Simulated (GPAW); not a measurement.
# Bands by layer and vacuum level of monolayer GaS, strain +5 %, part 2 of 3

Aim: the bands that angle-resolved photoemission would see on monolayer GaS, strain +5 %, and the vacuum level.

GPAW 26.7.0; DFT, PBEsol, PAW datasets of GPAW, plane waves, scalar-relativistic.

So far, gap on the k-mesh (eV): step 2 (relaxation) 1.48.

## Step 3: Bands by layer

The main run: bands along the zone's path, the DOS and the planar potential.

Input file run.py:

```python
import json
import numpy as np
from ase import Atoms
from ase.parallel import paropen
from gpaw import GPAW, PW, FermiDirac, Mixer, MixerDif, setup_paths

setup_paths.insert(0, '.')
atoms = Atoms(['S', 'Ga', 'Ga', 'S'],
              cell=[[3.76425, 0.0, 0.0], [-1.882125, 3.259936, 0.0], [0.0, 0.0, 19.65]],
              scaled_positions=[[0.666666, 0.333333, 0.61366], [0.333333, 0.666666, 0.562323], [0.333333, 0.666666, 0.437677], [0.666666, 0.333333, 0.38634]],
              pbc=(True, True, True))
params = dict(mode=PW(420),
              xc='PBEsol',
              kpts={'size': (12, 12, 1), 'gamma': True},
              occupations=FermiDirac(0.02),
              nbands=-8,
              maxiter=200,
              txt='gs.txt',
              mixer=Mixer(0.05, 8, 80))
atoms.calc = calc = GPAW(**params)
atoms.get_potential_energy()
ef = calc.get_fermi_level()
nk, ns = len(calc.get_ibz_k_points()), calc.get_number_of_spins()
out = dict(free=atoms.get_potential_energy(force_consistent=True), ef=ef, nel=calc.get_number_of_electrons(), cell=atoms.cell[:], frac=atoms.get_scaled_positions(wrap=False),
           eig=[[calc.get_eigenvalues(k, s) for k in range(nk)] for s in range(ns)], forces=atoms.get_forces(apply_constraint=False))
out['v'] = calc.get_electrostatic_potential().mean(axis=(0, 1))
out['site_potential'] = calc.get_atomic_electrostatic_potentials()
dos = calc.dos(shift_fermi_level=False)
e = ef + np.arange(-30, 12, 0.05)
out['e'], out['dos'] = e - ef, dos.raw_dos(e, width=0.12)
kpts = [[0.333333, 0.333333, 0.0], [0.316667, 0.316667, 0.0], [0.3, 0.3, 0.0], [0.283333, 0.283333, 0.0], ..., [0.35, 0.3, 0.0]]  # list cut here
bands = calc.fixed_density(kpts=kpts, symmetry='off', txt='bands.txt', convergence={'bands': -2})
out['band_e'] = [[bands.get_eigenvalues(k, s) for k in range(len(kpts))] for s in range(ns)]
bands.write('bands.gpw', mode='all')
with paropen('out.json', 'w') as f:
    json.dump(out, f, default=lambda a: a.tolist())
```

Run with:

```console
$ gpaw-setup -f PBEsol S > setup.log
$ gpaw-setup -f PBEsol Ga > setup.log
$ OMP_NUM_THREADS=1 mpirun -n 2 gpaw python run.py > run.log
```

Numbers of over 12 decimals in the logs are rounded to 6 here.

Output:

```text
__  _  _
 | _ |_)|_||  |
 |__||  | ||/\| - 26.7.0

units:  Angstrom and eV
cores:  2
OpenMP: True

Versions:

Paths:
        _gpaw.cpython-312-x86_64-linux-gnu.so

Git-hashes:

OMP_NUM_THREADS: 1

Environment variables:
  GPAW_CPUPY:          False
  GPAW_DEBUG:          False
  GPAW_MPI_BACKEND:    cgpaw
  GPAW_MPI_OPTIONS:    None
  GPAW_NO_C_EXTENSION: False
  GPAW_NO_GPU_MPI:     False
  GPAW_TRACE:          False
  GPAW_USE_GPUS:       False

Input parameters:
  mode=PW(ecut=420.0),
  kpts=MonkhorstPack(size=(12, 12, 1), gamma=True),
  maxiter=200,
  mixer=Pulay(name='pulay', nmaxold=8, beta=0.05, weight=80, sigma=0.015, g_ss=None),
  nbands=-8,
  occupations=Occupations(name='fermi-dirac', width=0.02, fixmagmom=False),
  xc=XC(name='PBEsol')

Diagonalizing LCAO Hamiltonian
Converting LCAO to pw mode

           S
        Ga

        Ga
           S

Atoms  # Å, Bohr magnetons
|   | symbol |         x |        y |         z |    initial magnetic moments |
|---|--------|-----------|----------|-----------|-----------------------------|
| 0 |      S |  1.882123 | 1.086644 | 12.058419 | ( 0.0000,  0.0000,  0.0000) |
| 1 |     Ga | -0.000000 | 2.173288 | 11.049647 | ( 0.0000,  0.0000,  0.0000) |
| 2 |     Ga | -0.000000 | 2.173288 |  8.600353 | ( 0.0000,  0.0000,  0.0000) |
| 3 |      S |  1.882123 | 1.086644 |  7.591581 | ( 0.0000,  0.0000,  0.0000) |

Unit cell  # Å
| periodic |         x |        y |         z |   lengths |     angles |
|----------|-----------|----------|-----------|-----------|------------|
|      yes |  3.764250 | 0.000000 |  0.000000 |  3.764250 |  90.000000 |
|      yes | -1.882125 | 3.259936 |  0.000000 |  3.764250 |  90.000000 |
|      yes |  0.000000 | 0.000000 | 19.650000 | 19.650000 | 120.000001 |

Number of symmetries: 2
Symmetry operations  # r_c * U_cc + t_c -> r_c
|   | kind |            matrix            |
|---|------|------------------------------|
| 0 |  E   |  1, 0, 0,  0, 1, 0,  0, 0, 1 |
| 1 |  σ   |  1, 0, 0,  0, 1, 0,  0, 0,-1 |

BZ-sampling:
  Number of BZ points: 144
  Number of IBZ points: 74

  Monkhorst-Pack size: [12, 12, 1]
  Monkhorst-Pack shift: [0.041667, 0.041667, 0.0]

K-points  # in reciprocal-cell coordinates
|     |                                coordinates |     weight |
|-----|--------------------------------------------|------------|
|   0 | ( -0.00000000,  -0.00000000,   0.00000000) | 0.00694444 |
|   1 | ( -0.00000000,   0.08333333,   0.00000000) | 0.01388889 |
|   2 | ( -0.00000000,   0.16666667,   0.00000000) | 0.01388889 |
|   3 | ( -0.00000000,   0.25000000,   0.00000000) | 0.01388889 |
|   4 | ( -0.00000000,   0.33333333,   0.00000000) | 0.01388889 |
|   5 | ( -0.00000000,   0.41666667,   0.00000000) | 0.01388889 |
|   6 | ( -0.00000000,   0.50000000,   0.00000000) | 0.00694444 |
|   7 | (  0.08333333,  -0.41666667,   0.00000000) | 0.01388889 |
|   8 | (  0.08333333,  -0.33333333,   0.00000000) | 0.01388889 |
|   9 | (  0.08333333,  -0.25000000,   0.00000000) | 0.01388889 |
| ... |                                            |            |
|  73 | (  0.50000000,   0.50000000,   0.00000000) | 0.00694444 |

Plane wave coefficients: 4737
Cutoff: 420.0 eV

Spin-components: 1 (collinear spins)
Bands:           17
Projectors:      20
Spin-degeneracy: 2
Datatype:        complex128

  Storage: CPU
  Wave functions: 95_024_288 bytes (47_512_144 per core)
  Projectors: 128_562_272 bytes (64_281_136 per core)

Parallelization:
  kpt:    2
  domain: 1
  band:   1

Density:
  Valence electrons: 18.0
  Components: 1
  Grid points: [18 18 96]
  Charge: 0.0  # |e|

Potential:
  Grid points: [18 18 96]

species:
  S:
    name:    Sulfur
    Z:       16.0
    valence: 6
    core:    10
    charge:  0.0  # [|e|]
    compensation charges:
      type: gauss
      rc: 0.24  # [Å]
      lmax: 2
    cutoffs:
      filter: 1.77  # [Å]
      core: 1.66  # [Å]
    projectors
    | kind |    occ | energy [eV] | rcut [Å] |
    |------|--------|-------------|----------|
    |   3s |  2.000 |     -17.192 |    0.974 |
    |   3p |  4.000 |      -6.978 |    0.979 |
    |    s |        |      10.020 |    0.974 |
    |    p |        |      20.234 |    0.979 |
    |    d |        |       0.000 |    0.900 |

    Using partial waves for S as LCAO basis

  Ga:
    name:    Gallium
    Z:       31.0
    valence: 3
    core:    28
    charge:  0.0  # [|e|]
    compensation charges:
      type: gauss
      rc: 0.37  # [Å]
      lmax: 2
    cutoffs:
      filter: 2.06  # [Å]
      core: 4.17  # [Å]
    projectors
    | kind |    occ | energy [eV] | rcut [Å] |
    |------|--------|-------------|----------|
    |   4s |  2.000 |      -8.959 |    1.164 |
    |   4p |  1.000 |      -2.572 |    1.164 |
    |    s |        |      18.252 |    1.164 |
    |    p |        |      24.640 |    1.164 |
    |    d |        |       0.000 |    1.164 |

    Using partial waves for Ga as LCAO basis

Reference energy: -127369.269447  # eV

eigensolver:
  PPCG
  Converge bands: occupied
  niter=2

density mixing:
  Pulay-Mixer
  Linear mixing parameters: 0.05
  Old densities: 8
  Fourier metric: weight=80, sigma=0.015

occupation numbers:
  Fermi-Dirac:
    width: 0.0200  # eV

poisson solver:
  ecut: 3360.0  # eV

xc functional:
  name: PBEsol with 2 nearest neighbor stencil

Initialization done in: 4.415 s

convergence criteria:
- Maximum [total energy] change in last 3 cyles: 0.0005 eV / valence electron
- Maximum integral of absolute [dens]ity change: 0.0001 electrons / valence electron
- Maximum integral of absolute [eigenst]ate change: 4e-08 eV^2 / valence electron
maximum number of iterations: 200

SCF iterations
|iter     |     time |      energy | eigst |  dens |
|---------|----------|-------------|-------|-------|
|iter:   1|          |  -18.169010 | -0.30 |       |
|iter:   2|          |  -18.103649 | -1.75 | -0.92 |
|iter:   3|          |  -17.843958 | -2.02 | -0.96 |
|iter:   4|          |  -17.819445 | -2.84 | -1.20 |
|iter:   5|          |  -17.792819 | -2.42 | -1.31 |
|iter:   6|          |  -17.802629 | -2.76 | -1.66 |
|iter:   7|          |  -17.786718 | -2.99 | -1.80 |
|iter:   8|          |  -17.786710 | -4.68 | -2.54 |
|iter:   9|          |  -17.786581c| -4.59 | -2.64 |
|iter:  10|          |  -17.786578c| -6.06 | -3.27 |
|iter:  11|          |  -17.786574c| -6.12 | -3.30 |
|iter:  12|          |  -17.786573c| -7.24 | -3.90 |
|iter:  13|          |  -17.786573c| -7.54c| -4.14c|

Converged in 13 steps
SCF loop duration: 53.093 s (4.084 s/step)
Energy contributions relative to reference atoms: (reference = -127369.269447)

Energy contributions:
  Kinetic:          24.666074
  Coulomb:         -23.426347
  Zero:              0.128491
  External:          0.000000
  Xc:              -19.154791
  Entropy:          -0.000000
  Spinorbit:         0.000000
  ----------------------------
  Free energy:     -17.786573
  Extrapolated:    -17.786573

dipole moment: (-1.015659, 0.586305, -0.000285)  # |e|*Ang

Fermi level: -1.821
Eigenvalues  # (at kpt = [-0.000, -0.000, 0.000])
| band index |      eig [eV] | occ [0-2] |
|------------|---------------|-----------|
|          0 |       -15.697 |     2.000 |
|          1 |       -15.493 |     2.000 |
|          2 |        -8.321 |     2.000 |
|          3 |        -5.535 |     2.000 |
|          4 |        -3.890 |     2.000 |
|          5 |        -3.890 |     2.000 |
|          6 |        -3.769 |     2.000 |
|          7 |        -3.769 |     2.000 |
|          8 |        -2.607 |     2.000 |
|          9 |        -0.988 |     0.000 |
|         10 |         0.202 |     0.000 |
|         11 |         2.072 |     0.000 |
|         12 |         2.072 |     0.000 |
|         13 |         3.195 |     0.000 |
|         14 |         3.332 |     0.000 |
|         15 |         3.357 |     0.000 |
|         16 |         3.357 |     0.000 |

Gap: 1.463 eV
Transition (v -> c):
  (s=0, k=13, n=8, [0.08, 0.08, 0.00]) -> (s=0, k=0, n=9, [-0.00, -0.00, 0.00])
Direct/indirect transitions are different
Direct gap: 1.619 eV
Transition at: (s=0, k=0, n=8, [-0.00, -0.00, 0.00])

Forces  # eV/Ang
|        x |        y |        z |
|----------|----------|----------|
|  0.00001 | -0.00001 |  0.00548 |  # S    0
| -0.00001 |  0.00001 | -0.00960 |  # Ga   1
| -0.00001 |  0.00001 |  0.00960 |  # Ga   2
|  0.00001 | -0.00001 | -0.00548 |  # S    3

Force computation time: 0.328  # s

timing:  # [seconds]
  Total:  96.137  # ━━━━━━━━━━━━━━━━━━━━━━━━━━━━━━━━━━━━━━━━━━━━━━━━━━━━━━━━━
  Init:    3.867  # ━━╸
  SCF:    53.093  # ━━━━━━━━━━━━━━━━━━━━━━━━━━━━━━━╸
  Forces:  0.328  #

Max RSS: 366.008  # MiB
```

It took 98 s on 2 MPI ranks of Intel Xeon at 2.80GHz (Skylake/Cascade Lake), shared host.

Numbers from this step:

```yaml
free_energy: -17.79 eV
fermi_energy: -1.821 eV
gap_on_the_k_mesh: 1.463 eV
ionisation_potential_upper_face: 6.063 eV
upper_vacuum_level_less_the_lowest_empty_level_kohn_sham_affinity: 4.600 eV
ionisation_potential_lower_face: 6.063 eV
```

A(k,E), total over k along the path and E. Zero: valence-band maximum.

Ten even steps from '_' (0.04 eV⁻¹) to '@' (4.15 eV⁻¹), each cell a mean:
```
::......::--==****++::........==**##%%%%**--::::--++**::::::
..::------::..____..--******==::----....::++******++----::..
__________..::--------..____::--..__________________________
------==++****====--..______..::..__________________..------
------::......::--..::------::..==**==::..________==++------
__________________::::______..--....::==******++**--________
____________________..--::--::______________....____________
________________________..__________________________________
____________________________________________________________
____________::----------------------::______________________
______..--::..__________..__________..--::..________________
::----::__________..::**@@**--..________..::------------::::
++==------::..::++##@@%%**%%@@##**++--::::----====--======++
----..__..--##%%++++--______::++==++##%%%%##**++==::::------
____::==++**--::--....::::::::..--::____..::--==++**==..____
__..--++++----::::--::......::--::::--------......--==--..__
++++--..______::..______________..::________________..--++++
..________..--..____________________--____________________..
________::::__________________________::::__________________
--------..__..::------::::::------::..__..--::::::::::------
______..::--::..____________________::--::............______
------::________________________________..::----------------
```
Columns: k along the path (Å⁻¹) from 0 to 2.63; rows upwards: E (eV) from -7.07 to 5.35.

A(k,E), top over k along the path and E. Zero: valence-band maximum.

Values in eV⁻¹, 12 rows by 16 columns, each cell a mean:
```
0.22 0.26 0.42 0.47 0.57 0.44 0.48 0.43 0.60 0.77 0.68 0.64 0.63 0.73 0.50 0.22
0.29 0.31 0.39 0.50 0.59 0.36 0.14 0.23 0.28 0.06 0.04 0.05 0.07 0.07 0.17 0.29
0.21 0.23 0.27 0.38 0.41 0.41 0.38 0.39 0.58 0.62 0.52 0.31 0.22 0.50 0.40 0.21
0.02 0.02 0.02 0.02 0.04 0.29 0.39 0.38 0.13 0.05 0.15 0.36 0.45 0.13 0.02 0.02
0.01 0.01 0.02 0.03 0.05 0.07 0.08 0.07 0.06 0.04 0.03 0.02 0.02 0.02 0.01 0.01
0.03 0.06 0.24 0.28 0.29 0.33 0.38 0.35 0.30 0.30 0.27 0.10 0.04 0.03 0.03 0.03
0.57 0.55 0.27 0.12 0.46 1.13 1.59 1.42 0.81 0.42 0.20 0.43 0.56 0.57 0.58 0.57
0.36 0.34 0.51 1.08 1.01 0.58 0.15 0.32 0.81 0.87 1.05 0.96 0.91 0.75 0.38 0.36
0.42 0.70 0.77 0.41 0.46 0.35 0.30 0.32 0.42 0.45 0.33 0.30 0.27 0.41 0.67 0.42
0.40 0.15 0.11 0.38 0.11 0.02 0.02 0.02 0.04 0.30 0.21 0.03 0.03 0.03 0.12 0.39
0.37 0.39 0.35 0.18 0.19 0.18 0.17 0.17 0.18 0.19 0.27 0.38 0.32 0.33 0.37 0.37
0.30 0.29 0.25 0.11 0.03 0.02 0.03 0.03 0.03 0.05 0.22 0.29 0.35 0.33 0.31 0.30
```
Columns: k along the path (Å⁻¹) from 0 to 2.63; rows upwards: E (eV) from -7.07 to 5.35.

A(k,E), middle over k along the path and E. Zero: valence-band maximum.

Values in eV⁻¹, 12 rows by 16 columns, each cell a mean:
```
0.46 0.41 0.34 0.31 0.37 0.36 0.46 0.40 0.45 0.64 0.65 0.63 0.64 0.75 0.51 0.46
0.23 0.23 0.33 0.43 0.42 0.31 0.13 0.21 0.21 0.04 0.03 0.04 0.06 0.06 0.13 0.22
0.47 0.46 0.37 0.24 0.14 0.11 0.12 0.12 0.23 0.34 0.28 0.14 0.10 0.34 0.50 0.47
0.03 0.02 0.02 0.01 0.02 0.06 0.08 0.08 0.03 0.03 0.12 0.26 0.30 0.11 0.03 0.03
0.01 0.01 0.01 0.02 0.04 0.04 0.03 0.03 0.04 0.03 0.02 0.02 0.02 0.01 0.01 0.01
0.03 0.07 0.29 0.28 0.23 0.20 0.19 0.19 0.21 0.26 0.29 0.11 0.03 0.03 0.03 0.02
0.50 0.39 0.10 0.03 0.05 0.10 0.12 0.12 0.08 0.05 0.06 0.30 0.41 0.43 0.46 0.51
0.21 0.23 0.13 0.19 0.17 0.08 0.03 0.05 0.13 0.15 0.17 0.17 0.19 0.22 0.23 0.21
0.07 0.16 0.30 0.18 0.12 0.11 0.11 0.11 0.11 0.15 0.23 0.27 0.25 0.22 0.16 0.07
0.11 0.04 0.03 0.07 0.03 0.02 0.01 0.01 0.02 0.06 0.05 0.02 0.01 0.01 0.04 0.11
0.07 0.08 0.09 0.23 0.38 0.42 0.41 0.42 0.40 0.32 0.11 0.07 0.06 0.06 0.07 0.07
0.25 0.25 0.26 0.14 0.05 0.05 0.06 0.06 0.05 0.08 0.24 0.25 0.24 0.24 0.24 0.25
```
Columns: k along the path (Å⁻¹) from 0 to 2.63; rows upwards: E (eV) from -7.07 to 5.35.

[end of part 2 of 3]

[Logs are printed without paths, hosts, clocks, repeated set-up lines and the standing remarks that a program may print on its own settings, such as how far it seeks lower states.]

[Hosts, paths, dates, database ids (printed as entryN), source tags and the programs' standing remarks are cut or masked in the printed files.]

[Maps of the electrostatic potential energy from the unnamed code leave out the sawtooth potential of an applied field or a dipole correction, so their vacuum need not be flat; work functions include it.]
